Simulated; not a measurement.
## One crystal, many levels of theory: InP (F-43m)

Aim: the gap of InP (F-43m) at several levels of theory on one structure, with the time that each takes.

Method: density functionals, hybrids and G0W0, plane waves, PAW.

This is a report of a sequence of runs, with most program output left out.

In doubt: masses and optical values from hybrid runs of this build are listed as unsure (steps 10, 11), which bears on the screening that GW takes from such a start.

**1. Set-up**

The structure is cubic, space group F-43m (No. 216). The conventional cell has a = 5.869 Å, b = 5.869 Å, c = 5.869 Å, α = 90.00°, β = 90.00°, γ = 90.00°. In has 4 P at 2.54 Å nearest. Nearest to P lie 4 In at 2.54 Å. Farther neighbours are not listed.

The cell and positions come from the Crystallography Open Database and are kept as given unless a step says otherwise.

**2. LDA on the 8×8×8 mesh**

This step: DFT, LDA, plane waves, PAW; PAW set soft_1.

input.yaml reads:

```yaml
crystal:
  lattice:
    - [0.0, 2.93435, 2.93435]
    - [2.93435, 0.0, 2.93435]
    - [2.93435, 2.93435, 0.0]
  atoms:
    - { symbol: In, position: [0.0, 0.0, 0.0] }
    - { symbol: P, position: [0.25, 0.25, 0.25] }
kpoints:
  mp_grid: { grid: [8, 8, 8] }
  band_path:
    path:
      - [0.0, 0.0, 0.0]
      - [-0.5, -0.5, 0.0]
      - [-0.375, -0.375, 0.25]
      - [-0.375, 0.0, 0.375]
      - [0.0, 0.0, 0.5]
      - [-0.5, -0.25, 0.25]
    npoints: 1
hamiltonian:
  xc: lda
  pseudopotentials: { kind: paw, paw: { folder: soft_1 }, xc_functional: pbe }
scf:
  occupations: { method: fixed }
  n_extra_bands: 4
output:
  eigenvalues: true
```

Run with:

```sh
$ dft run input.yaml --threads 3 --pin off --max-ram 92160MiB --backend cuda --events-out ev --progress --plain --runs-dir out --devices 1 --max-vram 13GiB
```

Wall time 5.5 s (1 × NVIDIA H100 80GB HBM3 (shared by 6 runs) with 3 threads of AMD EPYC 7R13 (Zen 3), shared host); peak memory 0.85 GiB; 3.2 s of CPU time.

This step gave:

| Item | Value |
| --- | --- |
| gap | 0.4579 eV |
| valence top at | Γ |
| conduction bottom at | Γ |
| least direct gap | 0.4579 eV |

The gap is direct, at Γ.

**3. PBE on the 8×8×8 mesh**

This step: DFT, PBE, plane waves, PAW; PAW set soft_1.

input.yaml reads:

```yaml
crystal:
  lattice:
    - [0.0, 2.93435, 2.93435]
    - [2.93435, 0.0, 2.93435]
    - [2.93435, 2.93435, 0.0]
  atoms:
    - { symbol: In, position: [0.0, 0.0, 0.0] }
    - { symbol: P, position: [0.25, 0.25, 0.25] }
kpoints:
  mp_grid: { grid: [8, 8, 8] }
  band_path:
    path:
      - [[0.0, 0.0, 0.0], [-0.5, -0.5, 0.0], [-0.375, -0.375, 0.25]]
      - [[-0.375, 0.0, 0.375], [0.0, 0.0, 0.0], [0.0, 0.0, 0.5], [-0.5, -0.25, 0.25], [-0.5, -0.5, 0.0]]
    npoints: 10
hamiltonian:
  xc: pbe
  pseudopotentials: { kind: paw, paw: { folder: soft_1 } }
scf:
  occupations: { method: fermi_dirac, width: 0.02 }
  n_extra_bands: 4
output:
  eigenvalues: true
  write_density: true
  write_potential: true
  elf: true
  volumetric_format: npy
```

The job ended after 6.4 s (1 × NVIDIA H100 80GB HBM3 (shared by 6 runs) with 3 threads; peak memory 0.9 GiB).

This step gave:

- filled bands: 9
- gap: 0.6922 eV
- valence top at: Γ
- conduction bottom at: Γ
- least direct gap: 0.6922 eV

The gap stands +0.23 eV against LDA.

**4. PBE+SOC on the 8×8×8 mesh**

Spin-orbit coupling can split or shift the edges; a non-collinear run measures by how much.

This step: DFT, PBE with spin-orbit coupling, plane waves, PAW; PAW set soft_1.

input.yaml reads:

```yaml
crystal:
  lattice:
    - [0.0, 2.93435, 2.93435]
    - [2.93435, 0.0, 2.93435]
    - [2.93435, 2.93435, 0.0]
  atoms:
    - { symbol: In, position: [0.0, 0.0, 0.0] }
    - { symbol: P, position: [0.25, 0.25, 0.25] }
kpoints:
  mp_grid: { grid: [8, 8, 8] }
  band_path:
    path:
      - [0.0, 0.0, 0.0]
      - [-0.5, -0.5, 0.0]
      - [-0.375, -0.375, 0.25]
      - [-0.375, 0.0, 0.375]
      - [0.0, 0.0, 0.5]
      - [-0.5, -0.25, 0.25]
    npoints: 1
hamiltonian:
  xc: pbe
  pseudopotentials: { kind: paw_fr, paw: { folder: soft_1 } }
scf:
  occupations: { method: fermi_dirac, width: 0.02 }
  n_extra_bands: 8
magnetization:
  noncollinear: true
  spin_orbit: true
output:
  eigenvalues: true
```

Run time: 7.7 s. Hardware: 1 × NVIDIA H100 80GB HBM3 (shared by 6 runs) with 3 threads; peak memory 0.89 GiB.

This step gave:

| Property | Result |
| --- | --- |
| gap | 0.6643 eV |
| valence top at | Γ |
| conduction bottom at | Γ |
| least direct gap | 0.6643 eV |

The gap stands −0.03 eV against PBE.

**5. r2SCAN on the 8×8×8 mesh**

The meta-GGA depends on the orbitals through the kinetic-energy density, which usually opens the gap somewhat.

This step: DFT, r2SCAN, plane waves, PAW; PAW set soft_1.

input.yaml, the sections that differ from step 4:

```yaml
hamiltonian:
  xc: r2scan
  pseudopotentials: { kind: paw, paw: { folder: soft_1 } }
scf:
  occupations: { method: fixed }
  n_extra_bands: 4
# crystal, kpoints, output: as in step 4
# magnetization: removed
```

Elapsed: 7.5 s, on 1 × NVIDIA H100 80GB HBM3 (shared by 6 runs) with 3 threads; peak memory 0.94 GiB; 7.1 s of CPU time.

Numbers from this step:

```
gap                  : 1.138 eV
valence top at       : Γ
conduction bottom at : Γ
least direct gap     : 1.138 eV
```

The gap stands +0.68 eV against LDA.

**6. HSE06 on the 4×4×4 mesh**

HSE06 mixes in a quarter of exact exchange at short range. Exchange couples all pairs of k points, which makes a full band path dear, so levels are read on the mesh and at chosen points.

This step: DFT, HSE06, plane waves, PAW; PAW set soft_1.

input.yaml: that of step 5 with these lines changed.

```diff
@@ -9,3 +9,3 @@
 kpoints:
-  mp_grid: { grid: [8, 8, 8] }
+  mp_grid: { grid: [4, 4, 4] }
   band_path:
@@ -20,3 +20,3 @@
 hamiltonian:
-  xc: r2scan
+  xc: hse06
   pseudopotentials: { kind: paw, paw: { folder: soft_1 } }
```

Run time: 12 s. Hardware: 1 × NVIDIA H100 80GB HBM3 (shared by 6 runs) with 3 threads; peak memory 1 GiB; 10 s of CPU time.

This step gave:

```yaml
gap: 1.509 eV
valence_top_at: Γ
conduction_bottom_at: Γ
least_direct_gap: 1.509 eV
```

The gap stands +1.05 eV against LDA.

**7. PBE0 on the 4×4×4 mesh**

PBE0 keeps its quarter of exact exchange at all distances, which suits crystals with ε∞ near 4 best.

This step: DFT, PBE0, plane waves, PAW; PAW set soft_1.

input.yaml: that of step 6 with these lines changed.

```diff
@@ -20,3 +20,3 @@
 hamiltonian:
-  xc: hse06
+  xc: pbe0
   pseudopotentials: { kind: paw, paw: { folder: soft_1 } }
```

The job ended after 13 s (1 × NVIDIA H100 80GB HBM3 (shared by 6 runs) with 3 threads; peak memory 1 GiB).

Numbers from this step:

```yaml
gap: 2.173 eV
valence_top_at: Γ
conduction_bottom_at: Γ
least_direct_gap: 2.173 eV
```

The gap stands +1.72 eV against LDA.

**8. DDH-PBE0 on the 4×4×4 mesh**

Here the share of exact exchange is set once to one over ε∞ of the semilocal ground state, the screening that GW applies at long range.

This step: DFT, dielectric-dependent PBE0 (fraction 1/eps_inf of PBE), plane waves, PAW; PAW set soft_1.

input.yaml: that of step 7 with these lines changed.

```diff
@@ -8,2 +8,3 @@
     - { symbol: P, position: [0.25, 0.25, 0.25] }
+  host: atoms
 kpoints:
@@ -20,3 +21,6 @@
 hamiltonian:
-  xc: pbe0
+  xc:
+    exchange: pbe
+    correlation: pbe
+    exx: { coeff: inverse_dielectric }
   pseudopotentials: { kind: paw, paw: { folder: soft_1 } }
```

The job ended after 16 s (1 × NVIDIA H100 80GB HBM3 (shared by 6 runs) with 3 threads; peak memory 1.1 GiB).

This step gave:

```
gap                     : 1.207 eV
valence top at          : Γ
conduction bottom at    : Γ
least direct gap        : 1.207 eV
exact-exchange fraction : 0.09114
```

The gap stands +0.75 eV against LDA; the share of exchange is 0.091, one over an ε∞ of 11.0.

**9. G0W0@PBE, 4×4×4 mesh, 324 empty bands, screening to 200 eV, PAW set soft_1 files**

Now the one-shot GW correction: screening in the RPA, then the self-energy of the levels asked for. This step takes PAW set soft_1 files.

This step: G0W0 on PBE, plane waves, PAW; PAW set soft_1.

input.yaml reads:

```yaml
crystal:
  lattice:
    - [0.0, 2.93435, 2.93435]
    - [2.93435, 0.0, 2.93435]
    - [2.93435, 2.93435, 0.0]
  atoms:
    - { symbol: In, position: [0.0, 0.0, 0.0] }
    - { symbol: P, position: [0.25, 0.25, 0.25] }
kpoints:
  mp_grid: { grid: [4, 4, 4] }
hamiltonian:
  xc: pbe
  pseudopotentials: { kind: paw, paw: { folder: soft_1 } }
scf:
  occupations: { method: fixed }
gw:
  n_empty_bands: 324
  ecut_chi: 200.0
  qp_bands: [v2, c2]
  qp_kpoints: band_edges
  screening: { model: contour_deformation }
```

It took 15 s on 1 × NVIDIA H100 80GB HBM3 (shared by 6 runs) with 3 threads; peak memory 1.2 GiB; 18 s of CPU time.

Numbers from this step:

```
bands summed                                 : 333
RPA ε∞ on this mesh (eigenvalues)            : 47.15, 47.15, 47.15
plane waves in the screening matrix          : 331
G0W0 gap on the mesh                         : 1.140 eV
k of the valence top                         : 0, 0, 0
k of the conduction bottom                   : 0, 0, 0
starting gap on the mesh                     : 0.6788 eV
least direct G0W0 gap on the computed points : 1.140 eV
```

The gap on the mesh goes from 0.68 eV to 1.14 eV, a correction of +0.46 eV. Between the two edge states, bare exchange in place of the xc potential would open the gap by 5.92 eV, and correlation takes back 5.46 eV.

**10. G0W0@HSE06, 4×4×4 mesh, 150 empty bands, screening to 120 eV, PAW set soft_1 files**

The same correction from a different start measures what one shot leaves open. Bands and cutoff are not those of the step before, so part of the change comes from them.

This step: G0W0 on HSE06, plane waves, PAW; PAW set soft_1.

input.yaml: that of step 9 with these lines changed.

```diff
@@ -11,3 +11,3 @@
 hamiltonian:
-  xc: pbe
+  xc: hse06
   pseudopotentials: { kind: paw, paw: { folder: soft_1 } }
@@ -16,4 +16,4 @@
 gw:
-  n_empty_bands: 324
-  ecut_chi: 200.0
+  n_empty_bands: 150
+  ecut_chi: 120
   qp_bands: [v2, c2]
```

The job ended after 16 s (1 × NVIDIA H100 80GB HBM3 (shared by 6 runs) with 3 threads; peak memory 1.1 GiB; 13 s of CPU time).

Numbers from this step:

| Item | Value |
| --- | --- |
| bands summed | 159 |
| RPA ε∞ on this mesh (eigenvalues) | 13.67, 13.67, 13.67 |
| plane waves in the screening matrix | 169 |
| G0W0 gap on the mesh | 1.604 eV |
| k of the valence top | 0, 0, 0 |
| k of the conduction bottom | 0, 0, 0 |
| starting gap on the mesh | 1.509 eV |
| least direct G0W0 gap on the computed points | 1.604 eV |

Against the run with 4×4×4 mesh, 324 empty bands, screening to 200 eV, PAW set soft_1 files on PBE, the gap moves by +0.46 eV, while the start moved by +0.83 eV.

**11. G0W0@PBE0, 4×4×4 mesh, 150 empty bands, screening to 120 eV, PAW set soft_1 files**

This step: G0W0 on PBE0, plane waves, PAW; PAW set soft_1.

input.yaml: that of step 10 with these lines changed.

```diff
@@ -11,3 +11,3 @@
 hamiltonian:
-  xc: hse06
+  xc: pbe0
   pseudopotentials: { kind: paw, paw: { folder: soft_1 } }
```

It took 26 s on 1 × NVIDIA H100 80GB HBM3 (shared by 6 runs) with 3 threads; peak memory 1.1 GiB.

Numbers from this step:

| Item | Value |
| --- | --- |
| bands summed | 159 |
| RPA ε∞ on this mesh (eigenvalues) | 10.43, 10.43, 10.43 |
| plane waves in the screening matrix | 169 |
| G0W0 gap on the mesh | 1.787 eV |
| k of the valence top | 0, 0, 0 |
| k of the conduction bottom | 0, 0, 0 |
| starting gap on the mesh | 2.173 eV |
| least direct G0W0 gap on the computed points | 1.787 eV |

Against the run with 4×4×4 mesh, 150 empty bands, screening to 120 eV, PAW set soft_1 files on HSE06, the gap moves by +0.18 eV, while the start moved by +0.66 eV.

**12. The ladder**

Times are wall times on 1 × NVIDIA H100 80GB HBM3 (shared by 6 runs) with 3 threads of AMD EPYC 7R13 (Zen 3), shared host, good to a factor of about two. G0W0 rows are gaps on the mesh, lowered by the amount that the mesh misses the start's edges, a rough step that assumes the same correction there, and left as they are where G0W0 moved an edge. Each GW time includes its own self-consistent start, and the row with a band path holds that path's cost.

| level | mesh | empty bands, cutoff | gap (eV) | least direct gap (eV) | time |
| --- | --- | --- | --- | --- | --- |
| LDA | 8×8×8 | - | 0.46 | 0.46 | 5.5 s |
| PBE | 8×8×8 | - | 0.69 | 0.69 | 6.4 s |
| PBE+SOC | 8×8×8 | - | 0.66 | 0.66 | 7.7 s |
| r2SCAN | 8×8×8 | - | 1.14 | 1.14 | 7.5 s |
| HSE06 | 4×4×4 | - | 1.51 | 1.51 | 12 s |
| PBE0 | 4×4×4 | - | 2.17 | 2.17 | 13 s |
| DDH-PBE0 | 4×4×4 | - | 1.21 | 1.21 | 16 s |
| G0W0@PBE | 4×4×4 | 324, 200 eV | 1.14 | - | 15 s |
| G0W0@HSE06 | 4×4×4 | 150, 120 eV | 1.60 | - | 16 s |
| G0W0@PBE0 | 4×4×4 | 150, 120 eV | 1.79 | - | 26 s |

**13. Outcome**

```
LDA              : 0.46 eV
PBE              : 0.69 eV
PBE+SOC          : 0.66 eV
r2SCAN           : 1.14 eV
HSE06            : 1.51 eV
PBE0             : 2.17 eV
DDH-PBE0         : 1.21 eV
G0W0@PBE         : 1.14 eV (333 bands)
G0W0@HSE06       : 1.60 eV (159 bands)
G0W0@PBE0        : 1.79 eV (159 bands)
how G0W0 is read : gap on the mesh, lowered by the amount that the mesh misses the start's edges, a rough step that assumes the same correction there
known limits     : not at the basis limit; mesh may overstate the screening; no spin-orbit coupling; coarse k mesh
```

The lowest rung within 0.25 eV of G0W0@PBE is r2SCAN (1.14 eV), though that yardstick moves with the start of G0W0. Of the functionals, r2SCAN lies nearest G0W0@PBE (−0.002 eV). The G0W0 values span 0.65 eV over their starting points, which themselves span 1.49 eV; the highest and lowest are at different counts of bands, so the spread is not like for like. The dielectric-dependent hybrid takes 0.09 of exact exchange, less than PBE0's quarter, as one over ε∞ = 11.0 from perturbation theory; the RPA value on the GW mesh is 47.2, which differs by mesh and kernel. PBE0 lies 0.66 eV above HSE06, from the long-range exchange that HSE06 screens away. Spin-orbit coupling changes the PBE gap by −0.03 eV; only rows marked SOC hold it. The G0W0 rows differ in bands and cutoff, so their differences hold a basis part of either sign. Bands and cutoff are finite, so the gap is not at the basis limit. The miss can reach some tenths of an eV and take either sign; the mesh is an error of its own. The 4×4×4 mesh is coarse for this cell (its supercell is 17 Å along the shortest edge). The RPA ε∞ on it, from the PBE start, is 47.15; such meshes misread the long-range screening, most where the gap is narrow. The program warns that the mesh is coarse for exact exchange, which bears on the hybrid start's gap. For the PBE start: The RPA ε∞ on this mesh reaches over 25; with a narrow direct gap a coarse mesh can overstate it, and the correction is then too small.

[Paths, hosts, dates, memory and timing lines, banners, echoed tables and standing remarks are left out of the program output.]

[Logs are printed without paths, hosts, clocks, repeated set-up lines and the standing remarks that a program may print on its own settings, such as how far it seeks lower states.]

[Runs of the session that timed out or met a known fault of the program may be left out.]

[Cells called generated may have been cut or substituted from an entry of the Crystallography Open Database or the Materials Project.]

[Hosts, paths, dates, database ids (printed as entryN), source tags and the programs' standing remarks are cut or masked in the printed files.]
